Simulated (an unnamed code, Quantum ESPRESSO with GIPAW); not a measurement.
# Shieldings and field gradients in MgF2, part 2 of 2

What would the 19F NMR spectrum of MgF2 look like, and which site gives which line?

Quantum ESPRESSO with GIPAW; PBEsol.

So far. Step 4 (Electric field gradients): Among nuclei of half-integer spin the second-order effect is largest for 25Mg on Mg (spin 5/2, C_Q -4.67 MHz): at 9.4 T it moves the centre of gravity of the MAS line by -224 ppm from δ_iso, and by a quarter of that at twice the field, by δ_Q = −(3/40)(C_Q/ν0)²(1 + η²/3)[I(I+1) − 3/4]/[I²(2I−1)²] × 10⁶ ppm with ν0 = 24.5 MHz. Step 5 (NMR parameters by site): By surroundings the F shifts are 2-coordinate: -246.4; 3-coordinate: -219.7 ppm.

### Step 5. NMR parameters by site (continued)

Simulated spectrum: 19F MAS at 40 kHz, 23.5 T (941.8 MHz), lines broadened by 2 ppm; rigid lattice, with dipolar and J couplings left out. Its lines over 1.5 % of the strongest:

| δ (ppm) | area |
| --- | --- |
| -177.2 | 0.02 |
| -203.9 | 0.06 |
| -219.7 | 1.00 |
| -246.4 | 0.94 |
| -262.1 | 0.02 |
| -288.9 | 0.04 |

Spinning sidebands lie 42.5 ppm apart.

At this broadening the 2 isotropic lines are resolved; in a real sample the residual dipolar coupling among these abundant spins may hide that.

Simulated spectrum: 25Mg fast MAS, 16.4 T (42.8 MHz), central transition to second order, lines broadened by 3 ppm; the axis counts ppm from the isotropic position of Mg, as −Δσ; rigid lattice, with dipolar and J couplings and satellite transitions left out.

```
offset (ppm)  intensity
         6.2       0.00
        -0.2       0.00
        -6.6       0.01
       -13.0       0.28
       -18.9       0.46
       -25.3       0.52
       -31.7       0.59
       -37.6       0.71
       -43.1       1.00
       -44.1       0.97
       -50.5       0.67
       -56.4       0.59
       -62.8       0.55
       -69.2       0.53
       -75.6       0.52
       -81.5       0.53
       -87.9       0.55
       -94.3       0.61
      -100.3       0.80
      -102.7       0.97
      -106.7       0.64
      -113.1       0.46
      -119.0       0.39
      -125.4       0.34
      -131.8       0.11
      -138.2       0.09
      -144.1       0.08
      -150.5       0.08
      -156.9       0.07
      -162.9       0.07
      -169.3       0.07
      -175.7       0.07
      -181.6       0.03
      -188.0       0.00
      -194.4       0.00
      -200.3       0.00
```

Most prominent maxima (ppm: height): -43.1: 1.00, -102.7: 0.97.

### Step 6. What the settings change

Each row names what was changed: the structure as given shows what the relaxation did; another mesh tests the sampling of the zone; another functional shows how far the paramagnetic term hangs on the exchange-correlation form.

Changes of σ_iso (ppm) against the run above (PBEsol, cutoffs 65 and 390 Ry, mesh 5×5×5).

| run | f-sum miss | Mg | F(1) | F(2) |
| --- | --- | --- | --- | --- |
| structure as given | 0.0038 | -0.1 | -0.3 | +0.1 |
| mesh 6×6×6 | 0.0038 | +0.0 | +0.0 | +0.0 |
| PBE | 0.0040 | +3.8 | +2.5 | +4.3 |

The largest move is +4.3 ppm, on F(2), from PBE.

### Step 7. A bad input

One more run, with a slip of the kind that is easily made.

Contents of scf.in:

```
&control
  calculation = 'scf'
  prefix = 'x'
  outdir = './tmp/'
  pseudo_dir = './'
/
&system
  ibrav = 0
  nat = 6
  ntyp = 2
  ecutwfc = 35
  ecutrho = 70
  nbnd = 24
/
&electrons
  conv_thr = 1.0d-10
  mixing_beta = 0.7
  electron_maxstep = 100
/
ATOMIC_SPECIES
  Mg 24.305 Mg.pbesol-spnl-kjpaw_psl.1.0.0-gipaw.UPF
  F 18.998 F.pbesol-n-kjpaw_psl.1.0.0-gipaw.UPF
CELL_PARAMETERS angstrom
  -1.95810600 3.29870800 4.28816500
  1.95810600 -3.29870800 4.28816500
  1.95810600 3.29870800 -4.28816500
ATOMIC_POSITIONS crystal
  Mg 0.14333715 0.39333715 0.75000000
  Mg 0.85666285 0.60666285 0.25000000
  F 0.00000000 0.50000000 0.50000000
  F 0.90888500 0.15888500 0.75000000
  F 0.50000000 0.50000000 0.00000000
  F 0.09111500 0.84111500 0.25000000
K_POINTS automatic
  5 5 5 0 0 0
```

Launch:

```
mpirun -np 4 pw.x -nk 4 -in scf.in > scf.out
```

This SCF reached its threshold; then the response:

Contents of nmr.in:

```
&inputgipaw
  job = 'nmr'
  prefix = 'x'
  tmp_dir = './tmp/'
  restart_mode = 'from_scratch'
  verbosity = 'low'
  q_gipaw = 0.01
  spline_ps = .true.
  conv_threshold = 1.0d-11
  use_nmr_macroscopic_shape = .false.
  pawproj(1) = .true.
  pawproj(2) = .true.
/
```

Launch:

```
mpirun -np 4 gipaw.x -in nmr.in > nmr.out
```

Output:

```text
[banner, memory and clock lines left out]
[a note of our patched build left out]

     Parallelizing q-star over 1 images

     IMPORTANT: XC functional enforced from input :
     Exchange-correlation= PBESOL
                           (   1   4  10   8   0   0   0)
     Any further DFT definition will be discarded
     Please, verify this is what you really want

     Check: negative core charge=   -0.001108

     negative rho (up, down):  8.417E-02 0.000E+00
[...]
alpha_pv=    139.5139 eV

     spline_ps is .false., expect some extrapolation errors

     q-space interpolation up to    42.00 Rydberg

     GIPAW job: nmr
     NMR macroscopic correction: no
[...]
Computing the magnetic susceptibility     isolve=0    ethr=  0.1000E-10
     Starting from scratch
     k-point #    1 of    27      pool #  1
[...]
End of magnetic susceptibility calculation

     f-sum rule (1st term):
           -34.4249         -0.0000         -0.0000
             0.0000        -34.4008          0.0000
[...]
Atom  5  F   pos: (  0.000000  0.000000  0.745300)  para_lq sigma:        -286.96
[...]
Atom  6  F   pos: (  0.340327 -0.286664  0.508466)  para_lq sigma:        -283.70
[...]
Total NMR chemical shifts in ppm: ---------------------------------------
     (adopting the Simpson convention for anisotropy and asymmetry)-----------

     Atom  1  Mg  pos: (  0.340327  0.286664 -0.158992)  Total sigma:         526.35
[...]
Mg      1    anisotropy:     26.21    eta:    0.6381
[...]
Atom  2  Mg  pos: (  0.000000  0.286664  0.904292)  Total sigma:         526.35
[...]
Atom  3  F   pos: (  0.340327  0.000000  0.000000)  Total sigma:         388.50
[...]
F       3    anisotropy:     72.86    eta:    0.0522
[...]
Atom  4  F   pos: ( -0.000000  0.859993  0.236834)  Total sigma:         361.15
[...]
F       4    anisotropy:     35.43    eta:    0.9134
[...]
Atom  5  F   pos: (  0.000000  0.000000  0.745300)  Total sigma:         388.50
[...]
Atom  6  F   pos: (  0.340327 -0.286664  0.508466)  Total sigma:         361.15
[...]
```

The run ends without an error, but the fault (a lowered wave cutoff with a density cutoff of only 2 times it) moves σ_iso of Mg by -33.5 ppm (both without the shape term); the f-sum rule is missed by 1.00 electrons. Its numbers are not to be used. The smooth density needs four times the wave cutoff, and augmentation charges more.

### Step 8. What came out

- 19F shift: -219.7, -246.4 ppm
- 25Mg shielding without shape term: 559.9 ppm
- 25Mg size of C_Q: 4.67 MHz

What this shows: 19F has 2 sites, in the ratio 1:1: F(2) (bound to Mg3) at a shift of -219.7 and F(1) (bound to Mg2) at a shift of -246.4 ppm. Going to mesh 6×6×6 changes no isotropic shielding by more than 0.0067 ppm, so the main run is converged in that respect. A higher cutoff was not carried through on these files. The largest change with the functional is 4.3 ppm in absolute shielding; part of that drops out once each functional has its own reference line. This build of gipaw.x prints that it is not audited and that its numbers are no references by themselves. It also reports spline_ps as false although the input sets it; why was not traced.

[Banner, clock, file and message-heading lines were taken out of the pw.x and gipaw.x logs.]

[Logs are printed without paths, hosts, clocks, repeated set-up lines and the standing remarks that a program may print on its own settings, such as how far it seeks lower states.]

[Hosts, paths, dates, database ids (printed as entryN), source tags and the programs' standing remarks are cut or masked in the printed files.]

[Where no reference line passes its bar on scatter, no shift is given, so a measured shift of this compound may stand uncompared.]

[This study's Quantum ESPRESSO runs used a patched development version (8.0dev).]
